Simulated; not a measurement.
# Charge state 0 of As_H in MgH2 (P4_2/mnm)

One charge state (0) of a substitutional impurity in MgH2 (P4_2/mnm), run in a cell of 96 host atoms with 1 H taken out and 1 As put in.

Main program and level: unnamed code; plane-wave PAW DFT, PBE; relaxation and single points of a defect supercell.

## (1) Starting point

The cell holds 96 atoms: 32 Mg, 63 H and 1 As. Its edges and angles: a = 10.858 Å, b = 10.858 Å, c = 12.774 Å, α = 54.0°, β = 54.0°, γ = 72.1°. It derives from MgH2 (space group P4_2/mnm). Nearest the centre at fractional (0.500, 0.500, 0.652): As93 at 0.00 Å, Mg87 at 1.94 Å, Mg14 at 1.96 Å, Mg85 at 1.96 Å, H89 at 2.50 Å, H20 at 2.76 Å, H24 at 2.76 Å, H79 at 2.76 Å.

The host's dielectric constants go in as inputs: (3.95, 3.95, 4.00) for the electrons alone, (11.34, 11.34, 8.61) with the ions, computed on the host (DFPT, PBE).

The cell's shortest repeat is 10.9 Å.

## (2) Relaxing the atoms, PBE

Each atom starts 0.08 Å or so off its site in a random direction: a symmetric start keeps its symmetry, and would miss off-centre moves and Jahn–Teller distortions. Forces are taken at the zone centre alone.

File q0.relax/input.yaml:

```yaml
crystal:
  lattice:
    - [0.0, 4.51624632, 3.01304723]
    - [4.51624632, 0.0, 3.01304723]
    - [4.51624632, 4.51624632, 0.0]
  atoms:
    - { symbol: Mg, position: [0.25, 0.25, 0.25] }
    - { symbol: Mg, position: [0.75, 0.75, 0.75] }
    - { symbol: Mg, position: [0.0, 0.0, 0.0] }
    - { symbol: Mg, position: [0.5, 0.5, 0.5] }
    - { symbol: H, position: [0.0, 0.0, 0.69565655] }
    - { symbol: H, position: [0.5, 0.5, 0.19565655] }
    - { symbol: H, position: [0.44565655, 0.05434345, 0.75] }
    - { symbol: H, position: [0.94565655, 0.55434345, 0.25] }
    - { symbol: H, position: [0.0, 0.0, 0.30434345] }
    - { symbol: H, position: [0.5, 0.5, 0.80434345] }
    - { symbol: H, position: [0.05434345, 0.44565655, 0.75] }
    - { symbol: H, position: [0.55434345, 0.94565655, 0.25] }
  supercell: [2, 2, 2]
  defects: [{ substitution: { at: 92, symbol: As } }]
basis:
  ecutwfc: 420
  xc_grid: 2
hamiltonian:
  xc: pbe
kpoints:
  mp_grid: { grid: [1, 1, 1] }
scf:
  occupations: { method: fixed }
  max_iter: 100
output:
  forces: true
  charged_corrections: { epsilon: [3.95, 3.95, 4.0], static_epsilon: [11.34, 11.34, 8.61] }
relax:
  f_tol: 0.02
  max_steps: 80
  random_displacement: { amplitude: 0.08, seed: 1444 }
checkpoint:
  write: "../q0.relax.run"
  compress: false
  write_wavefunctions: true
  write_every: 100000
```

The run is started by

```bash
dft run input.yaml --threads 4 --pin off --max-ram 6594MiB --backend cpu --events-out ev --progress --plain --runs-dir out
```

Numbers of over 12 decimals in the logs are rounded to 6 here.

Log:

```text
[... repeated set-up lines and file paths are left out, and long positions are rounded to six places ...]
Engine: dft, aarch64-unknown-linux-gnu
Pseudopotentials: kind: paw
Pseudopotential: Mg, paw, valence charge 10, recommended cutoff 420 eV (normal), Mg.paw
Pseudopotential: H, paw, valence charge 1, recommended cutoff 420 eV (normal), H.paw
Pseudopotential: As, paw, valence charge 15, recommended cutoff 420 eV (normal), As.paw
Functional definition: PBE
  parameter kappa = 0.804
  parameter beta = 0.066725
  exchange = pbe_x(kappa = kappa, mu = beta*pi^2/3)
  correlation = pbe_c(beta = beta)
Crystal: 96 atoms, lattice volume = 983.289 Å³
Basis set: ecut = 420 eV, 19225 PW (Γ), exchange–correlation on 150×150×180 points (8 copies of the dense FFT grid, shifted against one another)
Bands: 295, of which v1, the nominal top of the filled ones, is band 199 counted from 1 (198 counted from 0)
Symmetry: 1 space group operations
k-points: 1
Non-local potential: Mg, projectors of the file, l = 0: 3, l = 1: 2, l = 2: 1
Non-local potential: H, projectors of the file, l = 0: 2, l = 1: 1
Non-local potential: As, projectors of the file, l = 0: 2, l = 1: 2, l = 2: 3, l = 3: 1
PAW form: soft (Blöchl's): semilocal exchange-correlation on the pseudo side does not see the compensation charge
PAW one-centre angular grid: Mg, 110 points (default); XC on 64 Gauss nodes
PAW one-centre angular grid: H, 110 points (default); XC on 64 Gauss nodes
PAW one-centre angular grid: As, 590 points (default); XC on 64 Gauss nodes
Initial density: superposition of atomic densities (neutral atoms: chi_scale 0, normalization atom), corrected by the library's trained network
Initial wavefunctions: pseudopotential atomic-orbital guess
Functional: x = pbe(κ = 0.804, μ = 0.219515), c = pbe(β = 0.066725)
SCF iter   1: F=—  HF=-67423.922977 eV  |F-HF|=—  |Δ(HF+E_count)|=         —  Δρ=6.75e-3  dr2=1.10e0  ethr=1.77e-3  ⟨swp⟩=5.0  Hψ=811  notcnv=0  defer=91
preconditioner: auto → Resta (q_TF=auto, 2.347 Å⁻¹)  ε∞=2.6  [insulator: Δε(μ)=0.412 eV  Ē_g=10.887 eV  n_scr=208 (ndim 8)  ℏωp=13.6 eV  f_vac=0.000  ε∞_Penn≈2.6]
SCF iter   2: F=—  HF=-67423.644939 eV  |F-HF|=—  |Δ(HF+E_count)|=   2.78e-1  Δρ=3.21e-3  dr2=1.32e-1  ethr=2.77e-4  ⟨swp⟩=3.0  Hψ=373  notcnv=0  defer=93
SCF iter   3: F=—  HF=-67423.605094 eV  |F-HF|=—  |Δ(HF+E_count)|=   3.98e-2  Δρ=1.50e-3  dr2=3.17e-2  ethr=3.31e-5  ⟨swp⟩=3.0  Hψ=279  notcnv=0  defer=94
SCF iter   4: F=—  HF=-67423.622574 eV  |F-HF|=—  |Δ(HF+E_count)|=   1.75e-2  Δρ=6.44e-3  dr2=5.71e-1  ethr=7.96e-6  ⟨swp⟩=3.0  Hψ=279  notcnv=0  defer=94  recentre
SCF iter   5: F=—  HF=-67423.601873 eV  |F-HF|=—  |Δ(HF+E_count)|=   2.07e-2  Δρ=9.50e-4  dr2=1.20e-2  ethr=7.96e-6  ⟨swp⟩=3.0  Hψ=278  notcnv=0  defer=94
SCF iter   6: F=—  HF=-67423.600861 eV  |F-HF|=—  |Δ(HF+E_count)|=   1.01e-3  Δρ=3.17e-4  dr2=1.54e-3  ethr=3.02e-6  ⟨swp⟩=2.0  Hψ=271  notcnv=0  defer=94
SCF iter   7: F=—  HF=-67423.600909 eV  |F-HF|=—  |Δ(HF+E_count)|=   4.77e-5  Δρ=2.57e-4  dr2=9.23e-4  ethr=3.88e-7  ⟨swp⟩=2.0  Hψ=366  notcnv=0  defer=92
SCF iter   8: F=—  HF=-67423.600892 eV  |F-HF|=—  |Δ(HF+E_count)|=   1.73e-5  Δρ=1.98e-4  dr2=5.14e-4  ethr=2.32e-7  ⟨swp⟩=2.0  Hψ=270  notcnv=0  defer=93
SCF iter   9: F=—  HF=-67423.600876 eV  |F-HF|=—  |Δ(HF+E_count)|=   1.52e-5  Δρ=1.46e-4  dr2=2.87e-4  ethr=1.29e-7  ⟨swp⟩=2.0  Hψ=270  notcnv=0  defer=93
SCF iter  10: F=—  HF=-67423.600871 eV  |F-HF|=—  |Δ(HF+E_count)|=   5.71e-6  Δρ=9.29e-5  dr2=1.13e-4  ethr=7.22e-8  ⟨swp⟩=1.0  Hψ=204  notcnv=0  defer=93
SCF iter  11: F=-67423.600862 eV  HF=-67423.600868 eV  |F-HF|=6.32e-6  |Δ(HF+E_count)|=   2.39e-6  Δρ=2.70e-5  dr2=9.72e-6  ethr=2.51e-9  ⟨swp⟩=3.0  Hψ=724  notcnv=0
SCF 1 converged in 11 iterations: F = -67423.600862 eV  dr2 = 9.72e-6
  greatest PAW one-centre occupation: 1.001 electrons in one spin orbital (limit 2), on the Mg atom at site 84 (counted from 0), in its partial waves of l = 1
relax step   1: F+E_penalty+E_count = -67423.60086186 eV  Δ(F+E_penalty+E_count) = +0.000e0 eV  max|allowed force component| = 1.057e1 eV/Å  Δτ_max = 0.0000 Å  (11 SCF iters, dr2 threshold 1.00e-5 eV, accepted)
[... the SCF cycles and remarks between the steps are left out from here to the last step ...]
relax step   2: F+E_penalty+E_count = -67428.13316711 eV  Δ(F+E_penalty+E_count) = -4.532e0 eV  max|allowed force component| = 3.628e0 eV/Å  Δτ_max = 0.1978 Å  (6 SCF iters, dr2 threshold 1.00e-4 eV, accepted)
relax step   3: F+E_penalty+E_count = -67430.41747658 eV  Δ(F+E_penalty+E_count) = -2.284e0 eV  max|allowed force component| = 1.177e0 eV/Å  Δτ_max = 0.1946 Å  (5 SCF iters, dr2 threshold 1.00e-4 eV, accepted)
relax step   4: F+E_penalty+E_count = -67431.19105459 eV  Δ(F+E_penalty+E_count) = -7.736e-1 eV  max|allowed force component| = 2.041e-1 eV/Å  Δτ_max = 0.1939 Å  (6 SCF iters, dr2 threshold 1.00e-4 eV, accepted)
relax step   5: F+E_penalty+E_count = -67431.29383469 eV  Δ(F+E_penalty+E_count) = -1.028e-1 eV  max|allowed force component| = 1.506e-1 eV/Å  Δτ_max = 0.2000 Å  (7 SCF iters, dr2 threshold 2.60e-6 eV, accepted)
relax step   6: F+E_penalty+E_count = -67431.34478691 eV  Δ(F+E_penalty+E_count) = -5.095e-2 eV  max|allowed force component| = 2.427e-1 eV/Å  Δτ_max = 0.1401 Å  (7 SCF iters, dr2 threshold 1.42e-6 eV, accepted)
relax step   7: F+E_penalty+E_count = -67431.45062482 eV  Δ(F+E_penalty+E_count) = -1.058e-1 eV  max|allowed force component| = 4.112e-1 eV/Å  Δτ_max = 0.1942 Å  (5 SCF iters, dr2 threshold 3.21e-5 eV, accepted)
relax step   8: F+E_penalty+E_count = -67431.79010684 eV  Δ(F+E_penalty+E_count) = -3.395e-1 eV  max|allowed force component| = 8.742e-1 eV/Å  Δτ_max = 0.1966 Å  (5 SCF iters, dr2 threshold 1.00e-4 eV, accepted)
relax step   9: F+E_penalty+E_count = -67432.31367388 eV  Δ(F+E_penalty+E_count) = -5.236e-1 eV  max|allowed force component| = 3.811e-1 eV/Å  Δτ_max = 0.1921 Å  (5 SCF iters, dr2 threshold 1.00e-4 eV, accepted)
relax step  10: F+E_penalty+E_count = -67432.43438493 eV  Δ(F+E_penalty+E_count) = -1.207e-1 eV  max|allowed force component| = 1.662e0 eV/Å  Δτ_max = 0.1981 Å  (6 SCF iters, dr2 threshold 2.76e-5 eV, accepted)
relax step  11: F+E_penalty+E_count = -67432.67494435 eV  Δ(F+E_penalty+E_count) = -2.406e-1 eV  max|allowed force component| = 4.039e-1 eV/Å  Δτ_max = 0.2000 Å  (5 SCF iters, dr2 threshold 1.00e-4 eV, accepted)
relax step  12: F+E_penalty+E_count = -67432.74220948 eV  Δ(F+E_penalty+E_count) = -6.727e-2 eV  max|allowed force component| = 1.531e-1 eV/Å  Δτ_max = 0.2000 Å  (6 SCF iters, dr2 threshold 1.02e-5 eV, accepted)
relax step  13: F+E_penalty+E_count = -67432.76003459 eV  Δ(F+E_penalty+E_count) = -1.783e-2 eV  max|allowed force component| = 1.173e-1 eV/Å  Δτ_max = 0.1700 Å  (7 SCF iters, dr2 threshold 1.46e-6 eV, accepted)
relax step  14: F+E_penalty+E_count = -67432.78822386 eV  Δ(F+E_penalty+E_count) = -2.819e-2 eV  max|allowed force component| = 1.796e-1 eV/Å  Δτ_max = 0.2000 Å  (6 SCF iters, dr2 threshold 1.98e-6 eV, accepted)
relax step  15: F+E_penalty+E_count = -67432.83350226 eV  Δ(F+E_penalty+E_count) = -4.528e-2 eV  max|allowed force component| = 4.087e-1 eV/Å  Δτ_max = 0.1952 Å  (5 SCF iters, dr2 threshold 1.89e-5 eV, accepted)
relax step  16: F+E_penalty+E_count = -67432.89956949 eV  Δ(F+E_penalty+E_count) = -6.607e-2 eV  max|allowed force component| = 5.403e-1 eV/Å  Δτ_max = 0.1964 Å  (4 SCF iters, dr2 threshold 1.00e-4 eV, accepted)
relax step  17: F+E_penalty+E_count = -67432.97970217 eV  Δ(F+E_penalty+E_count) = -8.013e-2 eV  max|allowed force component| = 5.633e-1 eV/Å  Δτ_max = 0.1955 Å  (4 SCF iters, dr2 threshold 1.00e-4 eV, accepted)
relax step  18: F+E_penalty+E_count = -67433.06289671 eV  Δ(F+E_penalty+E_count) = -8.319e-2 eV  max|allowed force component| = 7.035e-1 eV/Å  Δτ_max = 0.1952 Å  (4 SCF iters, dr2 threshold 1.00e-4 eV, accepted)
relax step  19: F+E_penalty+E_count = -67433.15069410 eV  Δ(F+E_penalty+E_count) = -8.780e-2 eV  max|allowed force component| = 4.523e-1 eV/Å  Δτ_max = 0.2000 Å  (4 SCF iters, dr2 threshold 1.00e-4 eV, accepted)
relax step  20: F+E_penalty+E_count = -67433.21503709 eV  Δ(F+E_penalty+E_count) = -6.434e-2 eV  max|allowed force component| = 2.750e-1 eV/Å  Δτ_max = 0.1950 Å  (4 SCF iters, dr2 threshold 8.46e-5 eV, accepted)
relax step  21: F+E_penalty+E_count = -67433.26729684 eV  Δ(F+E_penalty+E_count) = -5.226e-2 eV  max|allowed force component| = 2.066e-1 eV/Å  Δτ_max = 0.1953 Å  (4 SCF iters, dr2 threshold 2.80e-5 eV, accepted)
relax step  22: F+E_penalty+E_count = -67433.31049986 eV  Δ(F+E_penalty+E_count) = -4.320e-2 eV  max|allowed force component| = 1.609e-1 eV/Å  Δτ_max = 0.2000 Å  (4 SCF iters, dr2 threshold 1.58e-5 eV, accepted)
relax step  23: F+E_penalty+E_count = -67433.34231989 eV  Δ(F+E_penalty+E_count) = -3.182e-2 eV  max|allowed force component| = 1.393e-1 eV/Å  Δτ_max = 0.2000 Å  (5 SCF iters, dr2 threshold 1.46e-5 eV, accepted)
relax step  24: F+E_penalty+E_count = -67433.36030091 eV  Δ(F+E_penalty+E_count) = -1.798e-2 eV  max|allowed force component| = 3.878e-2 eV/Å  Δτ_max = 0.2000 Å  (5 SCF iters, dr2 threshold 1.18e-5 eV, accepted)
relax step  25: F+E_penalty+E_count = -67433.36089168 eV  Δ(F+E_penalty+E_count) = -5.908e-4 eV  max|allowed force component| = 5.323e-2 eV/Å  Δτ_max = 0.1385 Å  (6 SCF iters, accepted)
SCF iter   1: F=—  HF=-67433.366110 eV  |F-HF|=—  |Δ(HF+E_count)|=         —  Δρ=8.29e-4  dr2=6.70e-3  ethr=8.57e-6  ⟨swp⟩=5.0  Hψ=438  notcnv=0  defer=94
SCF iter   2: F=—  HF=-67433.364850 eV  |F-HF|=—  |Δ(HF+E_count)|=   1.26e-3  Δρ=4.38e-4  dr2=1.73e-3  ethr=1.68e-6  ⟨swp⟩=2.0  Hψ=304  notcnv=0  defer=93
SCF iter   3: F=—  HF=-67433.364463 eV  |F-HF|=—  |Δ(HF+E_count)|=   3.88e-4  Δρ=3.52e-5  dr2=1.46e-5  ethr=4.34e-7  ⟨swp⟩=2.0  Hψ=270  notcnv=0  defer=92
SCF iter   4: F=—  HF=-67433.364775 eV  |F-HF|=—  |Δ(HF+E_count)|=   3.13e-4  Δρ=9.22e-6  dr2=9.24e-7  ethr=3.67e-9  ⟨swp⟩=2.0  Hψ=368  notcnv=0  defer=91
SCF iter   5: F=—  HF=-67433.364776 eV  |F-HF|=—  |Δ(HF+E_count)|=   3.09e-7  Δρ=3.00e-6  dr2=9.99e-8  ethr=2.51e-11  ⟨swp⟩=5.0  Hψ=839  notcnv=0
SCF iter   6: F=-67433.364776 eV  HF=-67433.364776 eV  |F-HF|=1.34e-9  |Δ(HF+E_count)|=   7.86e-9  Δρ=1.12e-6  dr2=1.60e-8  ethr=2.51e-11  ⟨swp⟩=4.0  Hψ=768  notcnv=0
SCF 26 converged in 6 iterations: F = -67433.364776 eV  dr2 = 1.60e-8
relax step  26: F+E_penalty+E_count = -67433.36477578 eV  Δ(F+E_penalty+E_count) = -3.884e-3 eV  max|allowed force component| = 4.342e-3 eV/Å  Δτ_max = 0.0214 Å  (6 SCF iters, accepted)
NSCF: frozen V_eff on 1 k-points
the band table was solved once a step of the walk had ended and its energy, with any forces and stress, was formed, with the checks that follow a solve (1309 applications of the Hamiltonian). They found nothing against the state; [...]
SCF converged after 6 iterations
Free energy (F): -67433.364776 eV
Harris-Foulkes:  -67433.364776 eV  (|F-HF|=1.34e-9)
Internal energy: -67433.364776 eV  (E = F + TS)
E sigma→0 (E₀):  -67433.364776 eV
Fermi energy:    3.172066 eV
--- Per-component energies (eV) ---
  E_band       = -12243.603134
  E_kinetic    = 3422.702802
  E_local      = -57425.487375  (includes V_loc(G=0)·N_el)
  E_nonlocal   = 2464.701664
  E_hartree    = 21013.223267
  E_xc         = -1594.325414
  E_vxc        = -2035.004618  (∫ρ·V_xc dr)
  E_paw        = -11220.527137  (= ΣΔE_a)
  E_vpaw       = -696.885343  (= ΣTr[D̂ρ^β])
  E_aug_tail   = -0.079899  (compensation charges beyond the density's cutoff)
  E_ewald      = -24093.572685
  E_smearing   = -0.000000  (= −TS)
  E_closure    = -0.000000  (closes the sum)
  Σ components = -67433.364776   (vs F -67433.364776, Δ=0.00e0)
--- Forces (eV/Å), atoms counted from 1 ---
  atom   1  Mg     0.00031302    -0.00054580     0.00008948
  atom   2  Mg     0.00301454    -0.00067594     0.00250908
  [... 11 atoms left out ...]
  atom  14  Mg     0.00141112     0.00345293    -0.00076093
  [... 28 atoms left out ...]
  atom  43  H     -0.00044649    -0.00117791     0.00185686
  atom  44  H      0.00208815     0.00122007    -0.00034346
  [... 26 atoms left out ...]
  atom  71  H     -0.00182757     0.00026655    -0.00052761
  atom  72  H     -0.00184570    -0.00071827     0.00008568
  [... 10 atoms left out ...]
  atom  83  H     -0.00006099    -0.00105208    -0.00019381
  [... 1 atom left out ...]
  atom  85  Mg    -0.00207237     0.00022842    -0.00093487
  [... 1 atom left out ...]
  atom  87  Mg    -0.00431771    -0.00065265     0.00042284
  [... 1 atom left out ...]
  atom  89  H     -0.00032389     0.00259879    -0.00078579
  [... 3 atoms left out ...]
  atom  93  As     0.00030175     0.00154706     0.00331036
  [... 3 atoms left out ...]
  max |Σ_I F_I| component: 3.98e-5 eV/Å
--- Band table (eV) ---
  k-point 0: bands = ["-71.6855", "-71.6840", "-71.6134", "-71.6120", [... 287 left out ...] "12.8267", "12.9422", "12.9743", "13.0179"]
--- Relaxed structure (26 steps of the walk, 26 accepted, 0 SCFs on fresh bases) ---
  F+E_penalty+E_count = -67433.36477578 eV   max|allowed force component| = 4.342e-3 eV/Å
  atoms:
    - { symbol: Mg, position: [0.122745, 0.125899, 0.125578] }
    - { symbol: Mg, position: [0.370024, 0.375198, 0.374251] }
    [... 11 atoms left out ...]
    - { symbol: Mg, position: [0.358477, 0.379761, 0.897259] }
    [... 28 atoms left out ...]
    - { symbol: H, position: [0.201179, 0.515405, 0.946158] }
    - { symbol: H, position: [0.492202, 0.804913, 0.651662] }
    [... 26 atoms left out ...]
    - { symbol: H, position: [0.521996, 0.237072, 0.865970] }
    - { symbol: H, position: [0.766033, 0.480555, 0.621899] }
    [... 10 atoms left out ...]
    - { symbol: H, position: [0.553977, 0.742982, 0.302413] }
    [... 1 atom left out ...]
    - { symbol: Mg, position: [0.621659, 0.643119, 0.632109] }
    [... 1 atom left out ...]
    - { symbol: Mg, position: [0.505734, 0.501934, 0.468880] }
    [... 1 atom left out ...]
    - { symbol: H, position: [0.500966, 0.502079, 0.850307] }
    [... 3 atoms left out ...]
    - { symbol: As, position: [0.378356, 0.629252, 0.621749] }
    [... 3 atoms left out ...]
```

Run time: 99 s. Hardware: 4 threads of Arm Neoverse V2, shared host; peak memory 1.3 GiB.

Relaxation path (22 of 26):

```
step  energy less that of the first step (eV)  largest force component (eV/Å)
   1                                   0.0000                         10.5652
   2                                  -4.5323                          3.6277
   3                                  -6.8166                          1.1772
   5                                  -7.6930                          0.1506
   6                                  -7.7439                          0.2427
   7                                  -7.8498                          0.4112
   8                                  -8.1892                          0.8742
   9                                  -8.7128                          0.3811
  11                                  -9.0741                          0.4039
  12                                  -9.1413                          0.1531
  13                                  -9.1592                          0.1173
  14                                  -9.1874                          0.1796
  15                                  -9.2326                          0.4087
  16                                  -9.2987                          0.5403
  18                                  -9.4620                          0.7035
  19                                  -9.5498                          0.4523
  20                                  -9.6142                          0.2750
  21                                  -9.6664                          0.2066
  22                                  -9.7096                          0.1609
  24                                  -9.7594                          0.0388
  25                                  -9.7600                          0.0532
  26                                  -9.7639                          0.0043
```

The atoms that moved most (Å, from the sites as typed, ahead of the random displacement, the mean shift of all atoms taken out):

```
atom      dx      dy      dz  length
 H42  -0.881   1.376  -1.492   2.212
As93   0.884  -1.375   0.040   1.635
 H43   0.528   0.446  -0.207   0.721
 H24  -0.526  -0.444  -0.207   0.719
 H44   0.483   0.415   0.278   0.694
 H83  -0.482  -0.415   0.277   0.694
Mg87  -0.272  -0.230   0.040   0.359
Mg40   0.273   0.229   0.041   0.359
```

The largest force component ends at 0.0043 eV/Å, within the tolerance of 0.02 eV/Å. The energy fell by 9.76 eV, counted from the randomly displaced start.

Neighbours of As93 at the end:

```
atom  distance (Å)
 H42         1.532
Mg87         2.541
Mg40         2.541
Mg26         2.774
Mg85         2.775
Mg14         2.832
Mg37         2.834
 H83         2.859
 H44         2.860
 H24         2.907
 H43         2.909
```

Among the atoms that came to bonding distance: H42–As93 1.53 Å (from 3.27).

(Part 1 of 2 ends here.)

[Logs are printed without paths, hosts, clocks, repeated set-up lines and the standing remarks that a program may print on its own settings, such as how far it seeks lower states.]

[Hosts, paths, dates, database ids (printed as entryN), source tags and the programs' standing remarks are cut or masked in the printed files.]

[A defect's name tells the site on which it was built; relaxed atoms can leave that site.]

[For some hosts the program warned that the k-mesh of the response run may be too coarse for force constants and the static dielectric constant; such warnings are not shown here.]
